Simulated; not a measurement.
# AcCl3: band edges against volume, part 2 of 4

How does the volume move the gap of AcCl3?

DFT LDA, scalar-relativistic, plane waves, PAW.

So far, gap on the ground-state mesh (eV): step 2 (the cell as tabulated) 4.93; step 3 (effective masses) 4.93.

The database entry behind the starting cell is an old determination (1948), so it need not match the best structure at ambient conditions.

## 4. Another volume, V/V0 1.05

Only what the input leaves free is relaxed, among it some of the cell's degrees of freedom.

The next volume of the series.

The cell differs from the one that the last finished run ended in (a 7.630 → 7.755 Å, b 7.630 → 7.755 Å, c 4.560 → 4.635 Å).

File input.yaml:

```yaml
crystal:
  lattice:
    - [7.7551043017, 0.0, 0.0]
    - [-3.8775521509, 6.7161173343, 0.0]
    - [0.0, 0.0, 4.6347673871]
  atoms:
    - { symbol: Ac, position: [0.3333333333, 0.6666666667, 0.25] }
    - { symbol: Ac, position: [0.6666666667, 0.3333333333, 0.75] }
    - { symbol: Cl, position: [0.3956236281, 0.3092786032, 0.25] }
    - { symbol: Cl, position: [0.0863450249, 0.3956236281, 0.75] }
    - { symbol: Cl, position: [0.6907213968, 0.0863450249, 0.25] }
    - { symbol: Cl, position: [0.6043763719, 0.6907213968, 0.75] }
    - { symbol: Cl, position: [0.9136549751, 0.6043763719, 0.25] }
    - { symbol: Cl, position: [0.3092786032, 0.9136549751, 0.75] }
kpoints:
  mp_grid: { grid: [6, 6, 6] }
hamiltonian:
  xc: lda
scf:
  occupations: { method: gaussian, width: 0.02 }
output:
  forces: true
  stress: true
  eigenvalues: true
relax:
  adjacent_minimum: "off"
  f_tol: 0.001
  max_steps: 60
  cell: { stress_tol: 0.02, fix: [volume] }
```

On the command line:

```sh
$ dft run input.yaml --threads 4 --pin off --max-ram 9216MiB --backend cpu --events-out ev --progress --plain --runs-dir out
```

Numbers of over 12 decimals in the logs are rounded to 6 here.

What it wrote:

```text
[...]
Crystal: 8 atoms, lattice volume = 241.398 Å³
Basis set: ecut = 590 eV, 7807 PW (Γ)
Bands: 51, of which v1, the nominal top of the filled ones, is band 42 counted from 1 (41 counted from 0)
Symmetry: 12 space group operations
[...]
k-points: 32 of 216
[...]
- [0, 0, 4.525302]
  atoms:
    - { symbol: Ac, position: [0.333333, 0.666667, 0.25] }
    - { symbol: Ac, position: [0.666667, 0.333333, 0.75] }
    - { symbol: Cl, position: [0.403820, 0.317100, 0.25] }
    - { symbol: Cl, position: [0.086720, 0.403820, 0.75] }
    - { symbol: Cl, position: [0.682900, 0.086720, 0.25] }
    - { symbol: Cl, position: [0.596180, 0.682900, 0.75] }
    - { symbol: Cl, position: [0.913280, 0.596180, 0.25] }
    - { symbol: Cl, position: [0.317100, 0.913280, 0.75] }
[key lines of the parts left out:]
SCF converged after 5 iterations
Free energy (F): -37636.812232 eV
Fermi energy:    6.371071 eV
P = ⅓ Tr σ = -2.7889 GPa (-27.889 kbar)
```

Wall time 64 s (4 threads of Intel Xeon at 2.60GHz (Ice Lake), shared host); peak memory 1.5 GiB; 4 min of CPU time.

The steps of the relaxation:

| step | energy less that of the first step (eV) | largest force component (eV/Å) | pressure (GPa) | volume (Å³) |
| --- | --- | --- | --- | --- |
| 1 | 0.0000 | 0.2002 | -4.00 | 241.40 |
| 2 | -0.0546 | 0.0326 | -2.79 | 241.40 |
| 3 | -0.0572 | 0.0104 | -2.76 | 241.40 |
| 4 | -0.0576 | 0.0011 | -2.79 | 241.40 |
| 5 | -0.0576 | 0.0001 | -2.79 | 241.40 |
| 6* | -0.0576 | 0.0001 | -2.79 | 241.40 |

Relaxation steps marked * repeat the geometry before them on a plane-wave basis chosen anew for their cell, so energy and pressure can jump there.

The run keeps the 12 symmetry operations that it works with, so distortions that break them were not tested.

```csv
"conventional cell, symmetrised",before,after,change
a (Å),7.755,7.848,+1.2 %
b (Å),7.755,7.848,+1.2 %
c (Å),4.635,4.525,-2.4 %
volume (Å³/atom),30.17,30.17,-0.0 %
```

The atoms that moved most (Å, as changes of fractional coordinates times the final cell):

| atom | dx | dy | dz | length |
| --- | --- | --- | --- | --- |
| Cl5 | -0.063 | 0.003 | 0.000 | 0.063 |
| Cl8 | 0.063 | -0.003 | 0.000 | 0.063 |
| Cl3 | 0.034 | 0.053 | 0.000 | 0.063 |
| Cl4 | -0.029 | 0.056 | 0.000 | 0.063 |
| Cl6 | -0.034 | -0.053 | 0.000 | 0.063 |
| Cl7 | 0.029 | -0.056 | 0.000 | 0.063 |

The relaxed structure:

```cif
data_structure
_symmetry_space_group_name_H-M 'P 1'
_symmetry_Int_Tables_number 1
_cell_length_a 7.8483
_cell_length_b 7.8483
_cell_length_c 4.5253
_cell_angle_alpha 90.000
_cell_angle_beta 90.000
_cell_angle_gamma 120.000
_cell_volume 241.40
loop_
_atom_site_label
_atom_site_type_symbol
_atom_site_fract_x
_atom_site_fract_y
_atom_site_fract_z
_atom_site_occupancy
Ac1 Ac 0.33333 0.66667 0.25000 1
Ac2 Ac 0.66667 0.33333 0.75000 1
Cl3 Cl 0.40382 0.31710 0.25000 1
Cl4 Cl 0.08672 0.40382 0.75000 1
Cl5 Cl 0.68290 0.08672 0.25000 1
Cl6 Cl 0.59618 0.68290 0.75000 1
Cl7 Cl 0.91328 0.59618 0.25000 1
Cl8 Cl 0.31710 0.91328 0.75000 1
```

The relaxation ends with a largest force component of 8.8e-5 eV/Å.

## 5. Band mesh and path, V/V0 1.05

Transport needs the bands over the whole zone. They are solved at fixed density on 6×6×8 points, with empty bands.

File input.yaml:

```yaml
crystal:
  lattice:
    - [7.8483401278, 0.0, 0.0]
    - [-3.9241700639, 6.7968619282, 0.0]
    - [0.0, 0.0, 4.5253023038]
  atoms:
    - { symbol: Ac, position: [0.3333333333, 0.6666666667, 0.25] }
    - { symbol: Ac, position: [0.6666666667, 0.3333333333, 0.75] }
    - { symbol: Cl, position: [0.4038199949, 0.3171004563, 0.25] }
    - { symbol: Cl, position: [0.0867195386, 0.4038199949, 0.75] }
    - { symbol: Cl, position: [0.6828995437, 0.0867195386, 0.25] }
    - { symbol: Cl, position: [0.5961800051, 0.6828995437, 0.75] }
    - { symbol: Cl, position: [0.9132804614, 0.5961800051, 0.25] }
    - { symbol: Cl, position: [0.3171004563, 0.9132804614, 0.75] }
kpoints:
  mp_grid: { grid: [6, 6, 6] }
  band_path:
    path:
      - [[0.0, 0.0, 0.0], [0.5, 0.0, 0.0], [0.33333333, 0.33333333, 0.0], [0.0, 0.0, 0.0], [0.0, 0.0, 0.5], [0.5, 0.0, 0.5], [0.33333333, 0.33333333, 0.5], [0.0, 0.0, 0.5]]
      - [[0.5, 0.0, 0.5], [0.5, 0.0, 0.0]]
      - [[0.33333333, 0.33333333, 0.5], [0.33333333, 0.33333333, 0.0]]
    npoints: 8
hamiltonian:
  xc: lda
scf:
  occupations: { method: gaussian, width: 0.01 }
  n_extra_bands: 14
output:
  eigenvalues: true
  boltztrap: { nscf_kmesh: [6, 6, 8] }
checkpoint:
  read: start.run
  write: ck
  compress: false
  write_wavefunctions: false
  write_every: 100000
```

What it wrote:

```text
[...]
Crystal: 8 atoms, lattice volume = 241.398 Å³
Basis set: ecut = 590 eV, 7817 PW (Γ)
Bands: 56, of which v1, the nominal top of the filled ones, is band 42 counted from 1 (41 counted from 0)
Symmetry: 12 space group operations
[...]
k-points: 32 of 216
[...]
SCF iter   3: F=-37636.812232 eV  HF=-37636.812232 eV  |F-HF|=1.60e-10  |Δ(HF+E_count)|=  1.09e-10  Δρ=2.74e-7  dr2=1.76e-10  ethr=1.00e-12  ⟨swp⟩=1.0  Hψ=3757  notcnv=0
SCF 1 converged in 3 iterations: F = -37636.812232 eV  dr2 = 1.76e-10
[...]
SCF converged after 3 iterations
Free energy (F): -37636.812232 eV
[...]
Internal energy: -37636.812232 eV  (E = F + TS)
E sigma→0 (E₀):  -37636.812232 eV
Fermi energy:    6.371036 eV
[...]
--- Band table (eV; the first three rows and the last of 32) ---
  k-point 0: bands = [... 38 lower, 3.5658, 3.7880, 3.8246, 3.8246, 8.8147, 9.3361, 9.3361, 9.4095, ... 10 higher]
  k-point 1: bands = [... 38 lower, 3.4355, 3.5336, 3.7175, 3.7175, 8.9652, 9.3370, 9.3370, 9.9128, ... 10 higher]
  k-point 2: bands = [... 38 lower, 3.2947, 3.4048, 3.6177, 3.6177, 9.3868, 9.5911, 9.5911, 10.0946, ... 10 higher]
  k-point 31: bands = [... 38 lower, 3.4390, 3.4390, 3.6395, 3.6395, 9.9597, 9.9597, 10.1772, 10.1772, ... 10 higher]
```

Wall time 28 s (4 threads); peak memory 1.6 GiB.

The electronic bands at the labelled points (eV, zero at the Fermi level of the run; v1 is the highest filled band, c1 the lowest empty one):

| point | v4 | v3 | v2 | v1 | c1 | c2 | c3 | c4 |
| --- | --- | --- | --- | --- | --- | --- | --- | --- |
| Γ | -2.81 | -2.58 | -2.55 | -2.55 | 2.44 | 2.96 | 2.96 | 3.04 |
| halfway | -2.82 | -2.72 | -2.71 | -2.52 | 2.62 | 2.86 | 3.08 | 3.33 |
| M | -3.08 | -2.94 | -2.78 | -2.44 | 2.70 | 2.94 | 3.08 | 3.32 |
| halfway | -2.98 | -2.90 | -2.73 | -2.50 | 2.76 | 2.91 | 3.12 | 3.22 |
| K | -3.09 | -2.78 | -2.63 | -2.63 | 2.88 | 2.88 | 3.05 | 3.14 |
| halfway | -2.94 | -2.75 | -2.63 | -2.56 | 2.66 | 2.90 | 3.03 | 3.41 |
| Γ | -2.81 | -2.58 | -2.55 | -2.55 | 2.44 | 2.96 | 2.96 | 3.04 |
| halfway | -3.18 | -2.89 | -2.73 | -2.73 | 2.77 | 3.04 | 3.04 | 3.71 |
| A | -2.84 | -2.84 | -2.84 | -2.84 | 3.74 | 3.74 | 3.81 | 3.81 |
| halfway | -2.89 | -2.89 | -2.79 | -2.79 | 3.64 | 3.64 | 3.81 | 3.81 |
| L | -2.86 | -2.86 | -2.73 | -2.73 | 3.49 | 3.49 | 3.82 | 3.82 |
| halfway | -2.89 | -2.89 | -2.73 | -2.73 | 3.54 | 3.54 | 3.80 | 3.80 |
| H | -2.93 | -2.93 | -2.73 | -2.73 | 3.59 | 3.59 | 3.81 | 3.81 |
| halfway | -2.90 | -2.90 | -2.78 | -2.78 | 3.65 | 3.65 | 3.78 | 3.78 |
| A | -2.84 | -2.84 | -2.84 | -2.84 | 3.74 | 3.74 | 3.81 | 3.81 |
| jump to L | -2.86 | -2.86 | -2.73 | -2.73 | 3.49 | 3.49 | 3.82 | 3.82 |
| halfway | -2.90 | -2.74 | -2.70 | -2.65 | 3.01 | 3.09 | 3.32 | 3.60 |
| M | -3.08 | -2.94 | -2.78 | -2.44 | 2.70 | 2.94 | 3.08 | 3.32 |
| jump to H | -2.93 | -2.93 | -2.73 | -2.73 | 3.59 | 3.59 | 3.81 | 3.81 |
| halfway | -2.93 | -2.86 | -2.63 | -2.63 | 3.07 | 3.07 | 3.36 | 3.63 |
| K | -3.09 | -2.78 | -2.63 | -2.63 | 2.88 | 2.88 | 3.05 | 3.14 |

The path shows an indirect gap of 4.89 eV (valence top at M, conduction bottom at Γ). The least direct gap is 4.99 eV.

## 6. Curvature at the band edges, V/V0 1.05

input.yaml, the sections that differ from step 5:

```yaml
kpoints:
  mp_grid: { grid: [6, 6, 6] }
output:
  eigenvalues: true
  eigenstates:
    kpoints:
      - [0.0, 0.0, 0.0]
      - [0.009992817, -0.004996409, 0.0]
      - [0.0, 0.008654033, 0.0]
      - [0.0, 0.0, 0.005761794]
      - [0.007065989, 0.002586331, 0.0]
      - [0.007065989, -0.00965232, 0.0]
      - [0.007065989, -0.003532994, 0.004074203]
      - [0.007065989, -0.003532994, -0.004074203]
      [... 98 more points cut here ...]
# crystal, hamiltonian, scf, checkpoint: as in step 5
```

What it wrote:

```text
[...]
Crystal: 8 atoms, lattice volume = 241.398 Å³
Basis set: ecut = 590 eV, 7817 PW (Γ)
Bands: 56, of which v1, the nominal top of the filled ones, is band 42 counted from 1 (41 counted from 0)
Symmetry: 12 space group operations
[...]
k-points: 32 of 216
[...]
--- Band table (eV; the first three rows and the last of 32) ---
  k-point 0: bands = [... 38 lower, 3.5658, 3.7880, 3.8246, 3.8246, 8.8147, 9.3361, 9.3361, 9.4095, ... 10 higher]
  k-point 1: bands = [... 38 lower, 3.4355, 3.5336, 3.7175, 3.7175, 8.9652, 9.3370, 9.3370, 9.9128, ... 10 higher]
  k-point 2: bands = [... 38 lower, 3.2947, 3.4048, 3.6177, 3.6177, 9.3868, 9.5911, 9.5911, 10.0946, ... 10 higher]
  k-point 31: bands = [... 38 lower, 3.4390, 3.4390, 3.6395, 3.6395, 9.9597, 9.9597, 10.1772, 10.1772, ... 10 higher]
[key lines of the parts left out:]
SCF converged after 3 iterations
Free energy (F): -37636.812232 eV
Fermi energy:    6.371036 eV
```

Wall time 34 s (4 threads); peak memory 2 GiB.

Principal masses from central differences at 0.008 and 0.03 1/Å; none where several bands meet, where no mass tensor could be fitted or where the gap at the point is too small for a parabola. Band extrema:

| band | point | k1 | k2 | k3 | valleys in the zone | degeneracy | E - E_VBM (eV) | direct gap there (eV) | m1 (m_e) | m2 (m_e) | m3 (m_e) | DOS mass of one valley (m_e) | conductivity mass (m_e) | non-parabolicity (1/eV) |
| --- | --- | --- | --- | --- | --- | --- | --- | --- | --- | --- | --- | --- | --- | --- |
| conduction | Γ | 0 | 0 | 0 | 1 | 1 | 4.887 | 4.99 | 0.983 | 0.983 | 1.27 | 1.07 | 1.06 | - |
| valence | M | 0 | -0.5 | 0 | 3 | 1 | 0 | 5.144 | 1.04 | 1.76 | 2.23 | 1.6 | 1.52 | - |

At V/V0 = 1.05 the gap is 4.89 eV, from M to Γ, against 4.93 eV (M to Γ) at 1.

## 7. Another volume, V/V0 1.025

The next volume of the series.

The cell differs from the one that the last finished run ended in (a 7.848 → 7.693 Å, b 7.848 → 7.693 Å, c 4.525 → 4.598 Å).

File input.yaml:

```yaml
crystal:
  lattice:
    - [7.6930608094, 0.0, 0.0]
    - [-3.8465304047, 6.6623860938, 0.0]
    - [0.0, 0.0, 4.5976876595]
  atoms:
    - { symbol: Ac, position: [0.3333333333, 0.6666666667, 0.25] }
    - { symbol: Ac, position: [0.6666666667, 0.3333333333, 0.75] }
    - { symbol: Cl, position: [0.3956236281, 0.3092786032, 0.25] }
    - { symbol: Cl, position: [0.0863450249, 0.3956236281, 0.75] }
    - { symbol: Cl, position: [0.6907213968, 0.0863450249, 0.25] }
    - { symbol: Cl, position: [0.6043763719, 0.6907213968, 0.75] }
    - { symbol: Cl, position: [0.9136549751, 0.6043763719, 0.25] }
    - { symbol: Cl, position: [0.3092786032, 0.9136549751, 0.75] }
kpoints:
  mp_grid: { grid: [6, 6, 6] }
hamiltonian:
  xc: lda
scf:
  occupations: { method: gaussian, width: 0.02 }
output:
  forces: true
  stress: true
  eigenvalues: true
  write_density: true
  write_potential: true
  elf: true
  volumetric_format: npy
relax:
  adjacent_minimum: "off"
  f_tol: 0.001
  max_steps: 60
  cell: { stress_tol: 0.02, fix: [volume] }
```

What it wrote:

```text
[...]
Crystal: 8 atoms, lattice volume = 235.651 Å³
Basis set: ecut = 590 eV, 7687 PW (Γ)
Bands: 51, of which v1, the nominal top of the filled ones, is band 42 counted from 1 (41 counted from 0)
Symmetry: 12 space group operations
[...]
k-points: 32 of 216
[...]
- [0.0, 0.0, 4.510462]
  atoms:
    - { symbol: Ac, position: [0.333333, 0.666667, 0.25] }
    - { symbol: Ac, position: [0.666667, 0.333333, 0.75] }
    - { symbol: Cl, position: [0.399743, 0.313415, 0.25] }
    - { symbol: Cl, position: [0.086328, 0.399743, 0.75] }
    - { symbol: Cl, position: [0.686585, 0.086328, 0.25] }
    - { symbol: Cl, position: [0.600257, 0.686585, 0.75] }
    - { symbol: Cl, position: [0.913672, 0.600257, 0.25] }
    - { symbol: Cl, position: [0.313415, 0.913672, 0.75] }
[key lines of the parts left out:]
SCF converged after 5 iterations
Free energy (F): -37636.904009 eV
Fermi energy:    6.633773 eV
P = ⅓ Tr σ = -2.3161 GPa (-23.161 kbar)
```

Run time: 61 s. Hardware: 4 threads; peak memory 1.4 GiB.

Step by step:

```
step  energy less that of the first step (eV)  largest force component (eV/Å)  pressure (GPa)  volume (Å³)
   1                                   0.0000                          0.1051           -3.03       235.65
   2                                  -0.0210                          0.0249           -2.29       235.65
   3                                  -0.0228                          0.0096           -2.29       235.65
   4                                  -0.0229                          0.0023           -2.32       235.65
   5                                  -0.0229                          0.0001           -2.32       235.65
  6*                                  -0.0229                          0.0001           -2.32       235.65
```

Relaxation steps marked * repeat the geometry before them on a plane-wave basis chosen anew for their cell, so energy and pressure can jump there.

Forces are held to the 12 operations that the run works with; a distortion that breaks them can't arise in this run.

```
conventional cell, symmetrised  before  after  change
                         a (Å)   7.693  7.767  +1.0 %
                         b (Å)   7.693  7.767  +1.0 %
                         c (Å)   4.598  4.510  -1.9 %
              volume (Å³/atom)   29.46  29.46  -0.0 %
```

The atoms that moved most (Å, as changes of fractional coordinates times the final cell):

```
atom      dx      dy     dz  length
 Cl7   0.016  -0.028  0.000   0.032
 Cl4  -0.016   0.028  0.000   0.032
 Cl5  -0.032   0.000  0.000   0.032
 Cl8   0.032   0.000  0.000   0.032
 Cl6  -0.016  -0.028  0.000   0.032
 Cl3   0.016   0.028  0.000   0.032
```

The relaxation ends with a largest force component of 8.2e-5 eV/Å.

## 8. Band mesh and path, V/V0 1.025

File input.yaml:

```yaml
crystal:
  lattice:
    - [7.7670905391, 0.0, 0.0]
    - [-3.8835452696, 6.7264977204, 0.0]
    - [0.0, 0.0, 4.5104623269]
  atoms:
    - { symbol: Ac, position: [0.3333333333, 0.6666666667, 0.25] }
    - { symbol: Ac, position: [0.6666666667, 0.3333333333, 0.75] }
    - { symbol: Cl, position: [0.3997433926, 0.3134151329, 0.25] }
    - { symbol: Cl, position: [0.0863282597, 0.3997433926, 0.75] }
    - { symbol: Cl, position: [0.6865848671, 0.0863282597, 0.25] }
    - { symbol: Cl, position: [0.6002566074, 0.6865848671, 0.75] }
    - { symbol: Cl, position: [0.9136717403, 0.6002566074, 0.25] }
    - { symbol: Cl, position: [0.3134151329, 0.9136717403, 0.75] }
kpoints:
  mp_grid: { grid: [6, 6, 6] }
  band_path:
    path:
      - [[0.0, 0.0, 0.0], [0.5, 0.0, 0.0], [0.33333333, 0.33333333, 0.0], [0.0, 0.0, 0.0], [0.0, 0.0, 0.5], [0.5, 0.0, 0.5], [0.33333333, 0.33333333, 0.5], [0.0, 0.0, 0.5]]
      - [[0.5, 0.0, 0.5], [0.5, 0.0, 0.0]]
      - [[0.33333333, 0.33333333, 0.5], [0.33333333, 0.33333333, 0.0]]
    npoints: 8
hamiltonian:
  xc: lda
scf:
  occupations: { method: gaussian, width: 0.01 }
  n_extra_bands: 14
output:
  eigenvalues: true
  boltztrap: { nscf_kmesh: [6, 6, 8] }
checkpoint:
  read: start.run
  write: ck
  compress: false
  write_wavefunctions: false
  write_every: 100000
```

What it wrote:

```text
[...]
Crystal: 8 atoms, lattice volume = 235.651 Å³
Basis set: ecut = 590 eV, 7673 PW (Γ)
Bands: 56, of which v1, the nominal top of the filled ones, is band 42 counted from 1 (41 counted from 0)
Symmetry: 12 space group operations
[...]
k-points: 32 of 216
[...]
--- Band table (eV; the first three rows and the last of 32) ---
  k-point 0: bands = [... 38 lower, 3.7927, 4.0742, 4.1095, 4.1095, 9.0735, 9.6466, 9.6466, 9.7612, ... 10 higher]
  k-point 1: bands = [... 38 lower, 3.7025, 3.7565, 3.9913, 3.9913, 9.2334, 9.6389, 9.6389, 10.2545, ... 10 higher]
  k-point 2: bands = [... 38 lower, 3.5495, 3.6166, 3.8703, 3.8703, 9.6728, 9.8861, 9.8861, 10.3814, ... 10 higher]
  k-point 31: bands = [... 38 lower, 3.6958, 3.6958, 3.8998, 3.8998, 10.3234, 10.3234, 10.4937, 10.4937, ... 10 higher]
[key lines of the parts left out:]
SCF converged after 3 iterations
Free energy (F): -37636.904009 eV
Fermi energy:    6.633738 eV
```

The job ended after 28 s (4 threads; peak memory 1.5 GiB).

The electronic bands at the labelled points (eV, zero at the Fermi level of the run; v1 is the highest filled band, c1 the lowest empty one):

```csv
point,v4,v3,v2,v1,c1,c2,c3,c4
Γ,-2.84,-2.56,-2.52,-2.52,2.44,3.01,3.01,3.13
halfway,-2.82,-2.73,-2.69,-2.50,2.64,2.90,3.14,3.38
M,-3.08,-2.94,-2.78,-2.44,2.74,2.97,3.12,3.37
halfway,-2.98,-2.89,-2.73,-2.50,2.81,2.95,3.17,3.23
K,-3.09,-2.76,-2.63,-2.63,2.94,2.94,3.07,3.14
halfway,-2.94,-2.73,-2.64,-2.54,2.68,2.94,3.07,3.45
Γ,-2.84,-2.56,-2.52,-2.52,2.44,3.01,3.01,3.13
halfway,-3.18,-2.93,-2.73,-2.73,2.78,3.08,3.08,3.75
A,-2.85,-2.85,-2.85,-2.85,3.79,3.79,3.84,3.84
halfway,-2.90,-2.90,-2.80,-2.80,3.69,3.69,3.87,3.87
L,-2.87,-2.87,-2.73,-2.73,3.54,3.54,3.92,3.92
halfway,-2.90,-2.90,-2.73,-2.73,3.61,3.61,3.88,3.88
H,-2.94,-2.94,-2.73,-2.73,3.69,3.69,3.86,3.86
halfway,-2.91,-2.91,-2.79,-2.79,3.71,3.71,3.83,3.83
A,-2.85,-2.85,-2.85,-2.85,3.79,3.79,3.84,3.84
jump to L,-2.87,-2.87,-2.73,-2.73,3.54,3.54,3.92,3.92
halfway,-2.90,-2.74,-2.71,-2.65,3.05,3.14,3.36,3.66
M,-3.08,-2.94,-2.78,-2.44,2.74,2.97,3.12,3.37
jump to H,-2.94,-2.94,-2.73,-2.73,3.69,3.69,3.86,3.86
halfway,-2.92,-2.85,-2.64,-2.64,3.12,3.12,3.41,3.67
K,-3.09,-2.76,-2.63,-2.63,2.94,2.94,3.07,3.14
```

On this path the gap is indirect, 4.88 eV, with the valence top at M and the conduction bottom at Γ. The least direct gap is 4.96 eV.

(Part 2 of 4 ends here.)

[Launcher and loader lines and one remark on files are left out of these logs.]

[Logs are printed without paths, hosts, clocks, repeated set-up lines and the standing remarks that a program may print on its own settings, such as how far it seeks lower states.]

[Hosts, paths, dates, database ids (printed as entryN), source tags and the programs' standing remarks are cut or masked in the printed files.]
